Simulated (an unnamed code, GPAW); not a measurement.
# Second-order optical response of WSeS (model structure)

Aim: the second-order susceptibility of WSeS (model structure), which has no centre of inversion. The cell was made here by substitution or stacking, whether or not such a phase is known. The cell is first relaxed with the unnamed code.

Main program and level: GPAW 26.7.0; DFT, PBE, plane-wave PAW (GPAW data sets), scalar-relativistic, independent-particle second-harmonic generation.

### Step 1. The structure

The cell holds 3 atoms: 1 W, 1 Se and 1 S. Cell: a = 3.314 Å, b = 3.314 Å, c = 30.335 Å, α = 90.0°, β = 90.0°, γ = 120.0°. All Mo replaced by W in a single layer of MoSeS. Vacuum lies along c. The height across the vacuum is the one that the program set for its solve, not the one typed.

### Step 2. Relaxation

Spectra hang on bond lengths, so the cell is first brought to its minimum.

This step: DFT, PBE, plane-wave PAW, default files, scalar-relativistic, relaxation (unnamed code).

Contents of input.yaml:

```yaml
crystal:
  lattice:
    - [3.3143003349, 2.9e-09, 0.0]
    - [-1.6571501699, 2.8702682843, 0.0]
    - [0.0, 0.0, 19.20653151]
  atoms:
    - { symbol: W, position: [0.0, 0.0, 0.50454978] }
    - { symbol: Se, position: [0.6666666667, 0.3333333333, 0.41493916] }
    - { symbol: S, position: [0.6666666667, 0.3333333333, 0.58506084] }
  periodic: [true, true, false]
kpoints:
  mp_grid: { grid: [8, 8, 1] }
scf:
  occupations: { method: fermi_dirac, width: 0.05 }
hamiltonian:
  xc: pbe
output:
  forces: true
  stress: true
relax:
  f_tol: 0.02
  max_steps: 50
  cell: {}
```

The run is started by

```bash
> dft run input.yaml --threads 1 --pin off --max-ram 4096MiB --backend cpu --events-out ev --progress --plain --runs-dir out
```

Numbers of over 12 decimals in the logs are rounded to 6 here.

The log of the run:

```text
[...]
F+E_penalty+E_count = -16758.01814875 eV   max|allowed force component| = 9.312e-3 eV/Å   (the final SCF, on the basis selected at the relaxed cell)
  cell:  # Å, volume = 277.9939 Å³
    - [3.252977, 2.811507345424304e-9, 0]
    - [-1.626489, 2.817161, 0]
    - [0, 0, 30.334895]
  atoms:
    - { symbol: W, position: [8.634745887473416e-17, -1.2339032204855822e-17, 0.319461] }
    - { symbol: Se, position: [0.666667, 0.333333, 0.263017] }
    - { symbol: S, position: [0.666667, 0.333333, 0.370127] }
[key lines of the parts left out:]
SCF converged after 7 iterations
Free energy (F): -16758.018149 eV
Fermi energy:    -4.541500 eV
P = ½ c Tr σ = -0.0147 N/m
```

Elapsed: 30 s, on 1 thread of Arm Neoverse V2, shared host; peak memory 0.44 GiB.

With the open boundary the program solves in a cell lengthened to 30.3 Å along the normal; volumes below are of that cell.

Relaxation path:

| step | energy less that of the first step (eV) | largest force component (eV/Å) | volume (Å³) |
| --- | --- | --- | --- |
| 1 | 0.0000 | 0.5396 | 288.57 |
| 2 | -0.0330 | 0.6639 | 275.60 |
| 3 | -0.0471 | 0.1229 | 276.87 |
| 4 | -0.0479 | 0.0320 | 278.63 |
| 5 | -0.0481 | 0.0093 | 277.99 |
| 6* | -0.0478 | 0.0093 | 277.99 |

Relaxation steps marked * repeat the geometry before them on a plane-wave basis chosen anew for their cell, so energy and pressure can jump there.

The run keeps the 6 symmetry operations that it works with, so distortions that break them were not tested.

| cell as run | before | after | change |
| --- | --- | --- | --- |
| a (Å) | 3.314 | 3.253 | -1.9 % |
| b (Å) | 3.314 | 3.253 | -1.9 % |

Final coordinates:

```cif
data_structure
_symmetry_space_group_name_H-M 'P 1'
_symmetry_Int_Tables_number 1
_cell_length_a 3.2530
_cell_length_b 3.2530
_cell_length_c 30.3349
_cell_angle_alpha 90.000
_cell_angle_beta 90.000
_cell_angle_gamma 120.000
_cell_volume 277.99
loop_
_atom_site_label
_atom_site_type_symbol
_atom_site_fract_x
_atom_site_fract_y
_atom_site_fract_z
_atom_site_occupancy
W1 W 0.00000 0.00000 0.31946 1
Se2 Se 0.66667 0.33333 0.26302 1
S3 S 0.66667 0.33333 0.37013 1
```

The relaxation ends with a largest force component of 0.0093 eV/Å.

### Step 3. Ground state

The self-consistent density comes first; it also tells whether there is a gap, which decides the occupations and the need for a Drude term.

This step: DFT, PBE, plane-wave PAW (GPAW data sets), scalar-relativistic, ground state (GPAW 26.7.0).

The cell differs from the one that the last finished run ended in (c 30.335 → 19.207 Å).

Contents of gs.py:

```python
from ase import Atoms
from ase.dft.bandgap import bandgap
from gpaw import GPAW, PW, FermiDirac

atoms = Atoms(['W', 'Se', 'S'],
              cell=[[3.252977318418, 0.000000002786, 0.000000000000],
                    [-1.626488661621, 2.817160994292, 0.000000000000],
                    [0.000000000000, 0.000000000000, 19.206531510000]],
              scaled_positions=[[0.000000000000, 1.000000000000, 0.504562786200],
                                [0.666666666667, 0.333333333333, 0.415414610200],
                                [0.666666666667, 0.333333333333, 0.584585389800]],
              pbc=[True, True, False])
atoms.calc = GPAW(mode=PW(500), xc='PBE', kpts={'size': (8, 8, 1), 'gamma': True},
                  occupations=FermiDirac(0.05), maxiter=150, txt='gs.txt')
print('energy (eV)', atoms.get_potential_energy())
print('Fermi level (eV)', atoms.calc.get_fermi_level())
print('valence electrons', atoms.calc.get_number_of_electrons())
print('gap (eV)', bandgap(atoms.calc, output=None)[0])
print('direct gap (eV)', bandgap(atoms.calc, direct=True, output=None)[0])
atoms.calc.write('gs.gpw')
```

The run is started by

```bash
> OMP_NUM_THREADS=1 python gs.py
```

The log of the run:

```text
__  _  _
 | _ |_)|_||  |
 |__||  | ||/\| - 26.7.0

Versions:
  Python: 3.12.14
  ASE:    3.29.0
  Numpy:  2.5.5
  Scipy:  1.18.1
  Libxc:  7.0.0

Input parameters:
  mode=PW(ecut=500.0),
  kpts=MonkhorstPack(size=(8, 8, 1), gamma=True),
  maxiter=150,
  occupations=Occupations(name='fermi-dirac', width=0.05, fixmagmom=False),
  xc=XC(name='PBE')

Diagonalizing LCAO Hamiltonian
Converting LCAO to pw mode

[...]
|         18 |         4.222 |     0.000 |
|         19 |         4.339 |     0.000 |

Gap: 1.981 eV
Transition (v -> c):
  (s=0, k=0, n=12, [0.00, 0.00, 0.00]) -> (s=0, k=6, n=13, [0.38, 0.38, 0.00])
Direct/indirect transitions are different
Direct gap: 2.076 eV
Transition at: (s=0, k=6, n=12, [0.38, 0.38, 0.00])
vacuum-level: 4.440  # V

--- standard output ---
energy (eV) -21.219545
Fermi level (eV) -0.107255
valence electrons 26.0
gap (eV) 1.981475
direct gap (eV) 2.075507
[key lines of the parts left out:]
Converged in 16 steps
Free energy:     -21.219545
dipole moment: (-2.203054, -12.702491, -0.051103)  # |e|*Ang
```

Read-outs, printed or worked out from the files:

- energy: -21.22 eV
- Fermi energy: -0.1073 eV
- gap on the k-mesh: 1.981 eV
- direct gap on the mesh: 2.076 eV
- electrons: 26

There is a gap, 1.98 eV on this mesh (points off the mesh can give less).

### Step 4. Momentum matrix elements

Second-order sums need momentum matrix elements between all pairs of bands on a mesh that isn't folded by the point group.

This step: DFT, PBE, plane-wave PAW (GPAW data sets), scalar-relativistic, bands at fixed density, momentum matrix elements (GPAW 26.7.0).

Contents of nlo.py:

```python
from ase.dft.bandgap import bandgap
from gpaw import GPAW, FermiDirac
from gpaw.nlopt.matrixel import make_nlodata

calc = GPAW('gs.gpw').fixed_density(kpts={'size': (24, 24, 1), 'gamma': True}, nbands=32, convergence={'bands': 26},
                                    occupations=FermiDirac(0.001), symmetry={'point_group': False, 'time_reversal': True}, txt='nlo.txt')
print('gap (eV)', bandgap(calc, output=None)[0])
print('direct gap (eV)', bandgap(calc, direct=True, output=None)[0])
print('top band over the Fermi level (eV)', min(calc.get_eigenvalues(kpt=k)[25] for k in range(len(calc.get_ibz_k_points()))) - calc.get_fermi_level())
calc.write('nlo.gpw', mode='all')
make_nlodata('nlo.gpw', ni=1, nf=26).write('mml.npz')
```

The run is started by

```bash
> OMP_NUM_THREADS=1 python nlo.py
```

The log of the run:

```text
Diagonalizing LCAO Hamiltonian
Converting LCAO to pw mode
convergence criteria:
- Maximum integral of absolute [eigenst]ate change: 4e-08 eV^2 / valence electron
maximum number of iterations: 150

SCF iterations
|iter     |      energy | eigst |  dens |
|iter:   1||             | +2.15 |       |
|iter:   2||             | +0.94 |       |
|iter:   3||             | -0.22 |       |
[...]
|iter:   8||             | -5.96 |       |
|iter:   9||             | -6.82 |       |
|iter:  10||             | -7.52c|       |
SCF steps: 10
  __  _  _
 | _ |_)|_||  |
[...]
Versions:
  Python: 3.12.14
  ASE:    3.29.0
  Numpy:  2.5.5
  Scipy:  1.18.1
  Libxc:  7.0.0

Input parameters:
  mode=PW(ecut=500.0),
  convergence={'bands': 26},
  gpts=array([ 18,  18, 100]),
  kpts=MonkhorstPack(size=(24, 24, 1), gamma=True),
  maxiter=150,
  nbands=32,
  occupations=Occupations(name='fermi-dirac', width=0.001, fixmagmom=False),
  parallel={},
  symmetry=Symmetry(point_group=False),
  xc=XC(name='PBE')

--- standard output ---
gap (eV) 1.690769
direct gap (eV) 1.690769
top band over the Fermi level (eV) 9.494940
Calculating momentum matrix elements for spin channel 0.
```

Numbers from this step:

- direct gap on the mesh: 1.691 eV

### Step 5. Second-harmonic generation

χ(2) couples two photons to one and vanishes in a crystal with a centre of inversion.

This step: DFT, PBE, plane-wave PAW (GPAW data sets), scalar-relativistic, independent-particle second-harmonic generation (GPAW 26.7.0).

Contents of shg.py:

```python
import numpy as np
from gpaw.mpi import world
from gpaw.nlopt.basic import NLOData
from gpaw.nlopt.shg import get_shg

nlodata = NLOData.load('mml.npz', comm=world)
w = np.linspace(0.05, 6, 121)
for pol in ['xxy', 'xxz', 'zxx', 'zzz']:
    x = get_shg(nlodata, freqs=w, eta=0.05, pol=pol, eshift=0.5, gauge='lg', out_name=f'shg_{pol}.npy')
    np.savetxt(f'shg_{pol}.txt', np.c_[w, x[1].real * 1e12, x[1].imag * 1e12], fmt='%.5g', header='eV, Re and Im chi(2) in pm/V')
```

The run is started by

```bash
> OMP_NUM_THREADS=1 python shg.py
```

The log of the run:

```text

--- standard output ---
Calculating SHG spectrum (in 1 cores).
Calculation in the lg gauge for element xxy.

Calculating SHG spectrum (in 1 cores).
Calculation in the lg gauge for element xxz.

Calculating SHG spectrum (in 1 cores).
Calculation in the lg gauge for element zxx.

Calculating SHG spectrum (in 1 cores).
Calculation in the lg gauge for element zzz.
```

Read-outs, printed or worked out from the files:

| Item | Value |
| --- | --- |
| largest chi(2) component at low energy | 72.21 nm pm/V |
| largest chi(2) at a resonance | 652.3 nm pm/V |

|χ(2)(−2ω;ω,ω)| against pump photon energy; values in nm pm/V:

| pump photon energy (eV) | xxy | xxz | zxx | zzz |
| --- | --- | --- | --- | --- |
| 0.25 | 75.5 | 0.412 | 11.6 | 5.43 |
| 0.50 | 87.5 | 0.552 | 12.3 | 5.63 |
| 0.75 | 117 | 1.07 | 13.8 | 6.02 |
| 1.00 | 213 | 5.37 | 18.2 | 6.72 |
| 1.25 | 213 | 27.2 | 22.6 | 8.25 |
| 1.50 | 434 | 65.7 | 17.5 | 11.4 |
| 1.75 | 359 | 78.7 | 12.3 | 6.71 |
| 2.00 | 237 | 119 | 108 | 38.9 |
| 2.25 | 599 | 115 | 104 | 39.9 |
| 2.50 | 359 | 66.8 | 178 | 37.7 |
| 2.75 | 203 | 96.0 | 277 | 12.2 |
| 3.00 | 494 | 24.3 | 370 | 77.4 |
| 3.25 | 375 | 31.5 | 265 | 62.8 |
| 3.50 | 287 | 86.5 | 137 | 84.9 |
| 3.75 | 296 | 68.6 | 107 | 27.2 |
| 4.00 | 181 | 54.0 | 157 | 50.7 |
| 4.25 | 112 | 54.2 | 128 | 33.2 |
| 4.50 | 169 | 55.7 | 120 | 138 |
| 4.75 | 159 | 38.8 | 127 | 45.4 |
| 5.00 | 104 | 57.6 | 83.6 | 19.7 |
| 5.25 | 90.0 | 29.0 | 23.9 | 21.4 |
| 5.50 | 36.7 | 13.0 | 51.0 | 17.1 |
| 5.75 | 63.7 | 65.0 | 114 | 25.6 |
| 6.00 | 15.7 | 67.6 | 19.9 | 61.8 |

### Step 6. Shift current

Without inversion, absorption moves charge within the cell, which gives a direct current under uniform light.

This step: DFT, PBE, plane-wave PAW (GPAW data sets), scalar-relativistic, independent-particle shift current (GPAW 26.7.0).

Contents of shift.py:

```python
import numpy as np
from ase.units import Ha
from gpaw.mpi import world
from gpaw.nlopt.basic import NLOData
from gpaw.nlopt.shift import get_shift

nlodata = NLOData.load('mml.npz', comm=world)
w = np.linspace(0.0, 8, 121)
for pol in ['xxy', 'xxz', 'zxx', 'zzz']:
    x = get_shift(nlodata, freqs=w, eta=0.1, pol=pol, eshift=0.5 / Ha, Etol=0.01, out_name=f'shift_{pol}.npy')
    np.savetxt(f'shift_{pol}.txt', np.c_[w, x[1].real * 1e6], fmt='%.5g', header='eV, sigma in uA/V^2')
```

The run is started by

```bash
> OMP_NUM_THREADS=1 python shift.py
```

The log of the run:

```text

--- standard output ---
Calculating shift current (in 1 cores).
Calculation for element xxy.

Calculating shift current (in 1 cores).
Calculation for element xxz.

Calculating shift current (in 1 cores).
Calculation for element zxx.

Calculating shift current (in 1 cores).
Calculation for element zzz.
```

This step gave:

```
largest shift conductivity in size : 57.31 nm uA/V²
```

Shift-current conductivity against photon energy; values in nm uA/V²:

| photon energy (eV) | xxy | xxz | zxx | zzz |
| --- | --- | --- | --- | --- |
| 0.00 | 0 | 0 | 0 | 0 |
| 0.25 | 0.0246 | 0.00521 | -0.00506 | 2.8e-4 |
| 0.50 | 0.0521 | 0.0108 | -0.0105 | 5.8e-4 |
| 0.75 | 0.0862 | 0.0172 | -0.0169 | 9.6e-4 |
| 1.00 | 0.133 | 0.0252 | -0.0248 | 0.00144 |
| 1.25 | 0.204 | 0.0361 | -0.0351 | 0.00210 |
| 1.50 | 0.329 | 0.0527 | -0.0488 | 0.00307 |
| 1.75 | 0.597 | 0.0836 | -0.0647 | 0.00458 |
| 2.00 | 1.51 | 0.173 | -0.0538 | 0.00716 |
| 2.25 | 6.56 | 0.669 | 0.247 | 0.0128 |
| 2.50 | 6.56 | 0.689 | -0.295 | 0.0295 |
| 2.75 | 8.09 | 0.792 | -1.59 | 0.0763 |
| 3.00 | 23.1 | 1.02 | -9.65 | 0.200 |
| 3.25 | 19.4 | 0.917 | -8.84 | 0.668 |
| 3.50 | 29.7 | 1.86 | -6.57 | 0.195 |
| 3.75 | 6.65 | 4.64 | -3.23 | -0.513 |
| 4.00 | -44.6 | 10.5 | -0.806 | -1.43 |
| 4.25 | -12.4 | 11.8 | 2.19 | 0.535 |
| 4.50 | 13.8 | 0.900 | 8.79 | 2.22 |
| 4.75 | 10.7 | -0.295 | 5.95 | 1.76 |
| 5.00 | 7.73 | 6.56 | 5.25 | 3.51 |
| 5.25 | 0.988 | -1.75 | 4.72 | 0.855 |
| 5.50 | -0.651 | 0.755 | 3.12 | -1.17 |
| 5.75 | -3.84 | -2.96 | 2.17 | -1.73 |
| 6.00 | -6.89 | -9.12 | 2.04 | 1.41 |
| 6.25 | -13.4 | -0.767 | 0.792 | 2.29 |
| 6.50 | -22.0 | -2.51 | -0.250 | 0.962 |
| 6.75 | -10.7 | 4.39 | -1.10 | -0.764 |
| 7.00 | -16.7 | -3.98 | -1.41 | -0.855 |
| 7.25 | -3.39 | -4.20 | -0.979 | -1.09 |
| 7.50 | -13.2 | -0.121 | -2.45 | -1.69 |
| 7.75 | -4.53 | 2.06 | -3.31 | -0.693 |
| 8.00 | -3.32 | 1.13 | -2.39 | 0.878 |

### Step 7. What came out

* largest chi(2) component at low energy (second-harmonic generation, xxy, scissors 0.5 eV): 72.2 nm pm/V
* largest shift conductivity in size (shift current, scissors 0.5 eV): 57.3 nm uA/V²

In words: The largest component at low energy is 72.2 nm pm/V with a scissors shift of 0.5 eV; the highest resonance of the components run reaches 652 nm pm/V on the program's fine grid, a height that hangs on mesh and broadening. Heights and fine structure depend on the k-mesh and the broadening typed. These are independent-particle sums without local fields or excitons; the scissors shift is typed, and χ(2) falls as the gap grows. The scripts print values over the cell's volume; the tables give them times the cell height, 1.92 nm. Spin-orbit coupling is left out although heavy atoms are present.

[Machine, clock and banner lines and Python warnings are left out of the logs.]

[Logs are printed without paths, hosts, clocks, repeated set-up lines and the standing remarks that a program may print on its own settings, such as how far it seeks lower states.]

[Hosts, paths, dates, database ids (printed as entryN), source tags and the programs' standing remarks are cut or masked in the printed files.]
